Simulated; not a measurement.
**V_O in SnO2 (P4_2/mnm): charge-transition levels and formation energies**

Aim: at which Fermi levels does V_O in SnO2 (P4_2/mnm) change its charge? The model is a cell of 24 host atoms with 1 O taken out.

Method: place-levels on r2SCAN runs: charge-transition levels and formation energies with image-charge correction and potential alignment at the atomic sites; PAW set soft_1.

The experiments to compare with:

For SnO2, rutile (undoped SnO2, value from earlier experiment), “Tunable Transparent Conductors Based on SnO2: Theoretical and Experimental Studies of Codoping” (2024, pmc:11656248) quotes earlier work: band gap (band gap of undoped SnO2, quoted experimental value) about 3.6 eV [Literature value quoted in passing in the theory part as a benchmark; sample form …].

## (1) The starting structure

The cell holds 23 atoms: 8 Sn and 15 O. Its edges and angles: a = 6.728 Å, b = 6.728 Å, c = 6.401 Å, α = 90.0°, β = 90.0°, γ = 90.0°. It derives from SnO2 (space group P4_2/mnm). Nearest the centre at fractional (0.194, 0.500, 0.500): Sn16 at 2.06 Å, Sn1 at 2.07 Å, Sn13 at 2.07 Å, O22 at 2.61 Å, O7 at 2.92 Å, O19 at 2.92 Å, O17 at 2.92 Å, O5 at 2.92 Å.

As a file:

```xyz
23
Lattice="4.7578 4.7578 0.0000 -4.7578 4.7578 0.0000 0.0000 0.0000 6.4014" Properties=species:S:1:pos:R:3 pbc="T T T"
Sn   -2.3789    2.3789    1.6003
Sn    2.3789    2.3789    1.6003
Sn    0.0000    0.0000    0.0000
Sn    0.0000    4.7578    0.0000
O    -3.8345    3.8345    1.6003
O     0.9233    3.8345    1.6003
O    -0.9233    0.9233    1.6003
O    -0.9233    5.6810    1.6003
O     1.4556    1.4556    0.0000
O     1.4556    6.2134    0.0000
O    -1.4556    3.3022    0.0000
O     3.3022    3.3022    0.0000
Sn   -2.3789    2.3789    4.8010
Sn    2.3789    2.3789    4.8010
Sn    0.0000    0.0000    3.2007
Sn    0.0000    4.7578    3.2007
O    -3.8345    3.8345    4.8010
O     0.9233    3.8345    4.8010
O    -0.9233    0.9233    4.8010
O    -0.9233    5.6810    4.8010
O     1.4556    1.4556    3.2007
O     1.4556    6.2134    3.2007
O     3.3022    3.3022    3.2007
```

Screening for the image-charge correction: ε∞ = (4.60, 4.60, 4.91), ε0 = (13.48, 13.48, 10.42), from a response run on this crystal (DFPT, PBEsol) at that run's own cell.

The cell's shortest repeat is 6.4 Å.

## (2) The runs of each charge state

Levels follow from differences of total energies between charge states, each relaxed by itself.

Random displacements of about 0.05 Å break the site symmetry at the start, so that the relaxation can reach a distorted minimum if there is one. Forces are taken at one point at (¼, ¼, ¼). The cell holds 1 electron more than the neutral one, with a uniform background that keeps it neutral on the whole. The electron count is odd, so at least one spin is unpaired; this run locks the moment at 1 μB.

The sampling was tested on the host first: at the k-points planned (1x1x1 shifted 0.25 0.25 0.25) its energy lies -0.001 eV an atom from the dense-mesh value, under the bound of 0.02 eV set for this test; that bounds the host's error, not the defect's.

One state's input; the others differ in charge, spin, start and seed, and in occupations where the table says so.

File qm1_M1.relax/input.yaml:

```yaml
crystal:
  lattice:
    - [4.75775154, 4.75775154, 0.0]
    - [-4.75775154, 4.75775154, 0.0]
    - [0.0, 0.0, 3.20068146]
  atoms:
    - { symbol: Sn, position: [0.0, 0.5, 0.5] }
    - { symbol: Sn, position: [0.5, 0.0, 0.5] }
    - { symbol: Sn, position: [0.0, 0.0, 0.0] }
    - { symbol: Sn, position: [0.5, 0.5, 0.0] }
    - { symbol: O, position: [0.0, 0.80594277, 0.5] }
    - { symbol: O, position: [0.5, 0.30594277, 0.5] }
    - { symbol: O, position: [0.0, 0.19405723, 0.5] }
    - { symbol: O, position: [0.5, 0.69405723, 0.5] }
    - { symbol: O, position: [0.30594277, 0.0, 0.0] }
    - { symbol: O, position: [0.80594277, 0.5, 0.0] }
    - { symbol: O, position: [0.19405723, 0.5, 0.0] }
    - { symbol: O, position: [0.69405723, 0.0, 0.0] }
  supercell: [1, 1, 2]
  defects: [{ vacancy: 22 }]
total_charge: -1
basis:
  ecutwfc: 500
  xc_grid: 2
hamiltonian:
  xc: r2scan
  pseudopotentials: { kind: paw, paw: { folder: soft_1 } }
kpoints:
  mp_grid: { grid: [1, 1, 1], shift: [0.25, 0.25, 0.25] }
magnetization:
  spin_polarized: true
  initial_magnetization: 1
  spin_locking: { lock_magnetization: hard }
scf:
  occupations: { method: fixed }
  max_iter: 80
output:
  forces: true
  charged_corrections: { epsilon: [4.6, 4.6, 4.91], static_epsilon: [13.48, 13.48, 10.42] }
relax:
  f_tol: 0.02
  max_steps: 80
  random_displacement: { amplitude: 0.05, seed: 5366 }
checkpoint:
  write: "../qm1_M1.relax.run"
  compress: false
  write_wavefunctions: true
  write_every: 100000
```

Command:

```console
dft run input.yaml --threads 4 --pin off --max-ram 7536MiB --backend cpu --events-out ev --progress --plain --runs-dir out
```

The relaxed structure is kept and the sampling changed to a 2×2×2 shifted mesh.

The run of this state that the levels use, under r2SCAN:

File qm1_M1.point/input.yaml:

```yaml
crystal:
  checkpoint: "../qm1_M1.relax.run"
  host: checkpoint
total_charge: -1
basis:
  ecutwfc: 500
  xc_grid: 2
hamiltonian:
  xc: r2scan
  pseudopotentials: { kind: paw, paw: { folder: soft_1 } }
kpoints:
  mp_grid: { grid: [2, 2, 2], shift: [0.5, 0.5, 0.5] }
magnetization:
  spin_polarized: true
  initial_magnetization: 1
  spin_locking: { lock_magnetization: hard }
scf:
  occupations: { method: fermi_dirac, width: 0.01 }
  max_iter: 80
output:
  forces: true
  eigenvalues: true
  charged_corrections:
    epsilon: [4.6, 4.6, 4.91]
    static_epsilon: [13.48, 13.48, 10.42]
    defect_position: [0.194057, 0.5, 0.5]
  eigenstates: { localisation: true }
  populations: true
  efg: {}
  band_densities: [{ bands: [v1, v1] }, { bands: [c1, c1] }]
  write_density: true
  write_potential: true
  volumetric_format: npy
checkpoint:
  read: "../qm1_M1.relax.run"
  write: "../qm1_M1.point.run"
  compress: false
  write_wavefunctions: false
  write_every: 100000
```

Relaxations under r2SCAN at one point at (¼, ¼, ¼); times on 4 threads of Arm Neoverse V1, shared host:

| charge | moment (μB) | occupations | outcome | steps | largest displacement against the far atoms (Å) | time |
| --- | --- | --- | --- | --- | --- | --- |
| −1 | 1 | fixed | converged | 9 | 0.21 | 72 s |
| 0 | 0 | fixed | converged | 5 | 0.07 | 19 s |
| +1 | 1 | fixed | converged | 5 | 0.10 | 39 s |
| +2 | 0 | fixed | converged | 9 | 0.23 | 30 s |

Single points under r2SCAN at a 2×2×2 shifted mesh; times on 4 threads of Arm Neoverse V1, shared host:

| charge | moment (μB) | occupations | outcome | time |
| --- | --- | --- | --- | --- |
| −1 | 1 | fermi-dirac | converged | 42 s |
| 0 | 0 | fermi-dirac | converged | 13 s |
| +1 | 1 | fermi-dirac | converged | 33 s |
| +2 | 0 | fermi-dirac | converged | 13 s |

Distances (Å) from the ideal centre to the nearest atoms after relaxation with r2SCAN:

| charge | moment (μB) | 1. | 2. | 3. | 4. | 5. | 6. |
| --- | --- | --- | --- | --- | --- | --- | --- |
| −1 | 1 | Sn 1.88 | Sn 1.95 | Sn 2.10 | O 2.74 | O 2.88 | O 2.89 |
| 0 | 0 | Sn 1.99 | Sn 2.02 | Sn 2.02 | O 2.66 | O 2.89 | O 2.89 |
| +1 | 1 | Sn 2.11 | Sn 2.13 | Sn 2.16 | O 2.54 | O 2.85 | O 2.86 |
| +2 | 0 | Sn 2.23 | Sn 2.23 | Sn 2.28 | O 2.42 | O 2.81 | O 2.82 |

## (3) place-levels, r2SCAN

A charged cell interacts with its images and the background, and its potential has another zero than the host's. place-levels removes the first by a point-charge model, screened by the static dielectric constant since the ions have relaxed around the charge, and the second by comparing potentials at atoms far from the defect.

The host is a run of the defect-free crystal in the same cutoffs, grids and k-points, so that basis and sampling errors cancel in part in the differences. Its band edges come from a run of the primitive cell that searches the zone for them. The host is run in a cell of 12 atoms on a matching mesh. Chemical potentials are energies per atom of O (O2 molecule), run with the same functional and cutoff.

File levels.point.yaml:

```yaml
host:
  run: host.point.run
  levels_from: { run: edges.point.run }
states: [qm1_M1.point.run, q0.point.run, qp1_M1.point.run, qp2.point.run]
geometry_from:
  qm1_M1.point.run: qm1_M1.relax.run
  q0.point.run: q0.relax.run
  qp1_M1.point.run: qp1_M1.relax.run
  qp2.point.run: qp2.relax.run
  host.point.run: host.relax.run
chemical_potentials:
  O:
    energy: -565.989614
    dataset: <sha256 of the dataset>
epsilon: [4.6, 4.6, 4.91]
static_epsilon: [13.48, 13.48, 10.42]
vertical:
  - { from: qm1_M1.point.run, to: qm1_M1.point_neutral.run }
  - { from: qp1_M1.point.run, to: qp1_M1.point_neutral.run }
  - { from: qp2.point.run, to: qp2.point_neutral.run }
```

Command:

```console
dft place-levels levels.point.yaml -- --threads 4 --pin off --max-ram 7536MiB
```

Numbers of over 12 decimals in the logs are rounded to 6 here.

What it wrote:

```text
[... repeated set-up lines and file paths are left out, and long positions are rounded to six places ...]
(+2/+1) 1.215 eV above the valence edge, 0.580 eV under the conduction edge
(+1/0) 1.468 eV above the valence edge, 0.327 eV under the conduction edge
(0/-1) 2.049 eV above the valence edge (+3.491 eV without the band-filling correction), in the conduction band
formation energy of charge +2: +1.935 eV with the Fermi level at the valence edge
formation energy of charge +1: +3.150 eV with the Fermi level at the valence edge
formation energy of charge 0: +4.618 eV with the Fermi level at the valence edge
formation energy of charge -1: +6.668 eV with the Fermi level at the valence edge
vertical -1 to 0: no energy, since no alignment is typed
  the change from vertical[0].from (qm1_M1.point.run) to vertical[0].to (qm1_M1.point_neutral.run): by its potential at epsilon [4.6, 4.6, 4.91] it stands at 0.338 0.499 0.484, with an rms radius of about 2.6 Å (1.9 1.0 1.4 Å across the planes of the cell's [...]
vertical +1 to 0: no energy, since no alignment is typed
  the change from vertical[1].from (qp1_M1.point.run) to vertical[1].to (qp1_M1.point_neutral.run): by its potential at epsilon [4.6, 4.6, 4.91] it stands at 0.152 0.501 0.498, with an rms radius of about 2.3 Å (1.4 1.1 1.4 Å across the planes of the cell's [...]
vertical +2 to 0: no energy, since no alignment is typed
  the change from vertical[2].from (qp2.point.run) to vertical[2].to (qp2.point_neutral.run): by its potential at epsilon [4.6, 4.6, 4.91] it stands at 0.138 0.499 0.499, with an rms radius of about 2.5 Å (1.5 1.2 1.5 Å across the planes of the cell's [...]
  edges by r2scan of host.levels_from (edges.point.run), its mesh sampled to repeats of 28.55 Å (the valence edge +0.319 eV and the conduction edge -1.847 eV from those of the host's own run), gap 1.795 eV; the host is sampled to repeats of 18.57 Å
  the defect's cells are sampled to repeats of 18.57 Å, like sampling
  charge +2: -56860.2438 eV with its correction of +0.394 eV, at epsilon [13.48, 13.48, 10.42], aligned at sites: -0.3012 eV, mean over 11 atomic sites at or beyond 3.20 Å from the defect at [0.1941, 0.5000, 0.5000], with -0.021338 for the charge's moments [...]
  charge +1: -56850.0947 eV with its correction of -0.006 eV, at epsilon [13.48, 13.48, 10.42], aligned at sites: -0.2549 eV, mean over 11 atomic sites at or beyond 3.20 Å from the defect at [0.1941, 0.5000, 0.5000], with -0.007257 for the charge's moments [...]
  charge 0: +0.000 eV for its dipole among its images, +0.000 omitted
  charge -1: -56827.2680 eV with its correction of +0.405 eV, at epsilon [13.48, 13.48, 10.42], aligned at sites: -0.1565 eV, mean over 11 atomic sites at or beyond 3.20 Å from the defect at [0.1941, 0.5000, 0.5000], with +0.000000 for the charge's moments [...]
  of states[3] (qp2.point.run): it parts from the run at its places by a charge that spreads by about 1.5 Å along one vector (1.1 Å or more is wide), by its potential at epsilon [4.6, 4.6, 4.91], taken for that of held ions (one typed too small widens it), [...]
  of states[2] (qp1_M1.point.run): it parts from the run at its places by a charge that spreads by about 1.4 Å along one vector (1.1 Å or more is wide), by its potential at epsilon [4.6, 4.6, 4.91], taken for that of held ions (one typed too small widens it), [...]
  of states[0] (qm1_M1.point.run): it parts from the run at its places by a charge that spreads by about 1.9 Å along one vector (1.2 Å or more is wide), by its potential at epsilon [4.6, 4.6, 4.91], taken for that of held ions (one typed too small widens it), [...]
  of vertical[0].from (qm1_M1.point.run): stability_check_not_made; [...]
  of vertical[1].from (qp1_M1.point.run): stability_check_not_made; [...]
  of vertical[2].from (qp2.point.run): it parts from the run at its places by a charge that spreads by about 1.5 Å along one vector (1.1 Å or more is wide), by its potential at epsilon [4.6, 4.6, 4.91], taken for that of held ions (one typed too small widens [...]
```

It took 0.35 s on 4 threads of Arm Neoverse V1, shared host.

Levels between the charges placed, in eV above the valence top:

|  | gap (eV) | (+2/+1) | (+1/0) | (0/−1) |
| --- | --- | --- | --- | --- |
| r2SCAN | 1.80 | 1.22 | 1.47 | 2.05 |

Corrections by state:

| charge | moment (μB) | image terms and alignment (eV) | band filling (eV) | ε used | over the lowest of its charge, as the program ranks them, band filling apart (eV) |
| --- | --- | --- | --- | --- | --- |
| +2 | 0.0 | 0.394 | - | principal values (10.42, 13.48, 13.48) | 0.000 |
| +1 | 1.0 | -0.006 | - | principal values (10.42, 13.48, 13.48) | 0.000 |
| 0 | 0.0 | 0.000 | - | - | 0.000 |
| −1 | 1.0 | 0.405 | -1.442 | principal values (10.42, 13.48, 13.48) | 0.000 |

The charged structures listed were also run neutral, and place-levels reads from each pair, by the potential or the spins, how wide the charge is by which they differ; that can be the carrier of either run.

| charge | rms radius (Å) | spread where it is widest against the cell (Å) | wide from (Å) | reading |
| --- | --- | --- | --- | --- |
| +2 | 2.5 | 1.51 | 1.11 | wide |
| +1 | 2.3 | 1.40 | 1.11 | wide |
| −1 | 2.6 | 1.93 | 1.17 | wide |

The neutral runs of these pairs need not share the spin of the lowest neutral state, and very wide values only mean spread over the cell.

From the program's caveats on the states, each cut to its opening words:

- charge +2: it parts from the run at its places by a charge that spreads by about 1.5 Å along one vector (1.1 Å or more is wide), by its potential at epsilon [4.6, 4.6, [...]
- charge +2: its alignment with the host at atomic sites is doubtful: the mean over the far sites moves by -0.2053 eV from their farther parts to their nearer, more than [...]
- charge +2: the far atoms show a dipole or second moment of the defect's charge, for which the correction takes or leaves out 0.142 eV: further moments aren't read, and [...]
- charge +1 (1 μB): it parts from the run at its places by a charge that spreads by about 1.4 Å along one vector (1.1 Å or more is wide), by its potential at epsilon [4.6, 4.6, [...]
- charge +1 (1 μB): its alignment with the host at atomic sites is doubtful: the mean over the far sites moves by -0.0826 eV from their farther parts to their nearer, more than [...]
- charge +1 (1 μB), −1 (1 μB): flagged: stability check not made
- charge −1 (1 μB): it parts from the run at its places by a charge that spreads by about 1.9 Å along one vector (1.2 Å or more is wide), by its potential at epsilon [4.6, 4.6, [...]
- charge −1 (1 μB): a band-filling correction moves a carrier to the host's band edge, which changes its energy by -1.442 eV

Chemical potentials of the elements' reference phases, run alike. Formation energy by charge state (elemental references; gap 1.80 eV):

| charge | at valence top (eV) | at conduction bottom (eV) | correction included (eV) |
| --- | --- | --- | --- |
| +2 | 1.94 | 5.53 | 0.39 |
| +1 | 3.15 | 4.95 | -0.01 |
| 0 | 4.62 | 4.62 | 0.00 |
| −1 | 6.67 | 4.87 | -1.04 |

| Fermi level (eV) | lowest formation energy (eV) |
| --- | --- |
| 0.00 | 1.94 |
| 0.16 | 2.26 |
| 0.33 | 2.59 |
| 0.49 | 2.91 |
| 0.65 | 3.24 |
| 0.82 | 3.57 |
| 0.98 | 3.89 |
| 1.14 | 4.22 |
| 1.31 | 4.46 |
| 1.47 | 4.62 |
| 1.63 | 4.62 |
| 1.80 | 4.62 |

## (4) Effect of the sampling

The relaxations' own energies give the levels at their sampling, for comparison.

File levels.relax_mesh.yaml:

```yaml
host:
  run: host.relax.run
  levels_from: { run: edges.relax.run }
states: [qm1_M1.relax.run, q0.relax.run, qp1_M1.relax.run, qp2.relax.run]
chemical_potentials:
  O:
    energy: -565.989614
    dataset: <sha256 of the dataset>
```

Command:

```console
dft place-levels levels.relax_mesh.yaml -- --threads 4 --pin off --max-ram 7536MiB
```

What it wrote:

```text
(+2/+1) 1.217 eV above the valence edge, 0.578 eV under the conduction edge
(+1/0) 1.469 eV above the valence edge, 0.326 eV under the conduction edge
[...]
formation energy of charge +2: +1.927 eV with the Fermi level at the valence edge
formation energy of charge +1: +3.144 eV with the Fermi level at the valence edge
formation energy of charge 0: +4.613 eV with the Fermi level at the valence edge
formation energy of charge -1: +6.666 eV with the Fermi level at the valence edge
  edges by r2scan of host.levels_from (edges.relax.run), its mesh sampled to repeats of 28.55 Å (the valence edge +0.318 eV and the conduction edge -1.847 eV from those of the host's own run), gap 1.795 eV; the host is sampled to repeats of 9.29 Å
[... the lines on each state left out ...]
```

It took 0.12 s on 4 threads.

Levels between neighbouring charges, in eV above the valence top:

|  | gap (eV) | (+2/+1) | (+1/0) | (0/−1) |
| --- | --- | --- | --- | --- |
| one point at (¼, ¼, ¼) | 1.80 | 1.22 | 1.47 | 2.05 |
| a 2×2×2 shifted mesh | 1.80 | 1.22 | 1.47 | 2.05 |

Going from one point at (¼, ¼, ¼) to a 2×2×2 shifted mesh moves the levels that carry no band-filling term by up to 0.00 eV and formation energies against the elements by up to 0.01 eV; band-filling terms, which differ between samplings, are in these energies.

## (5) Outcome

```
gap of the host                                                             : 1.80 eV (r2SCAN)
level (plus 2/plus 1)                                                       : 1.22 eV above the valence top
level (plus 1/0)                                                            : 1.47 eV above the valence top
level (0/minus 1)                                                           : 2.05 eV above the valence top, past the conduction bottom (3.49 eV above the valence top without the band-filling term)
lowest of the charges placed, just above the valence top (0.02 eV)          : +2
lowest of the charges placed, just below the conduction bottom (0.02 eV)    : 0
lowest formation energy at mid-gap of the charges run, elemental references : 3.73 eV
```

**Reading.** Of the charges placed (−1, 0, +1 and +2), the lowest changes at 1.22 eV (+2/+1) and 1.47 eV (+1/0) above the valence top, in a gap of 1.80 eV. Charges above +2 were not placed, so these runs say nothing of levels that involve them. States placed: +2 at 0 μB; +1 at 1 μB; 0 at 0 μB; −1 at 1 μB. Other spin states or structures, where not listed, weren't placed. The program finds carriers beyond a band edge of the host and adds a band-filling term at charge −1 (-1.44 eV); steps to such a charge show no bound level, and a defect level inside a band would be read the same way. Going from one point at (¼, ¼, ¼) to a 2×2×2 shifted mesh moves the levels that carry no band-filling term by up to 0.00 eV and formation energies against the elements by up to 0.01 eV; band-filling terms, which differ between samplings, are in these energies. The program doubts the alignment of potentials for at least one state, a sign that the cell is small. What this leaves open: the images are only 6.4 Å apart; r2SCAN makes the gap too small and tends to spread out bound carriers; where a gas molecule sets a chemical potential or the host's formation energy, its binding is uncorrected; spin–orbit coupling, which can matter with heavy atoms, is left out; force components of up to 0.28 eV/Å remain in a run at the final settings.

Calculation against experiment:

| quantity | measured | r2SCAN |
| --- | --- | --- |
| band gap (least gap of the host) (eV) | 3.6 | 1.80 (-1.80 eV) |

Measured values from pmc:11656248 (2024).

Verdict: The band gap is off by -1.80 eV. Local and semilocal functionals usually give gaps below the measured ones. Spin-orbit coupling, left out here, can change the gap with such heavy elements. Zero-point and thermal motion shift the measured gap.

[Logs are printed without paths, hosts, clocks, repeated set-up lines and the standing remarks that a program may print on its own settings, such as how far it seeks lower states.]

[Hosts, paths, dates, database ids (printed as entryN), source tags and the programs' standing remarks are cut or masked in the printed files.]

[Where a table of states has a column of steps, it counts the stored structures, which are thinned; the runs took as many ionic steps or more.]

[A defect's name tells the site on which it was built; relaxed atoms can leave that site.]

[For some hosts the program warned that the k-mesh of the response run may be too coarse for force constants and the static dielectric constant; such warnings are not shown here.]
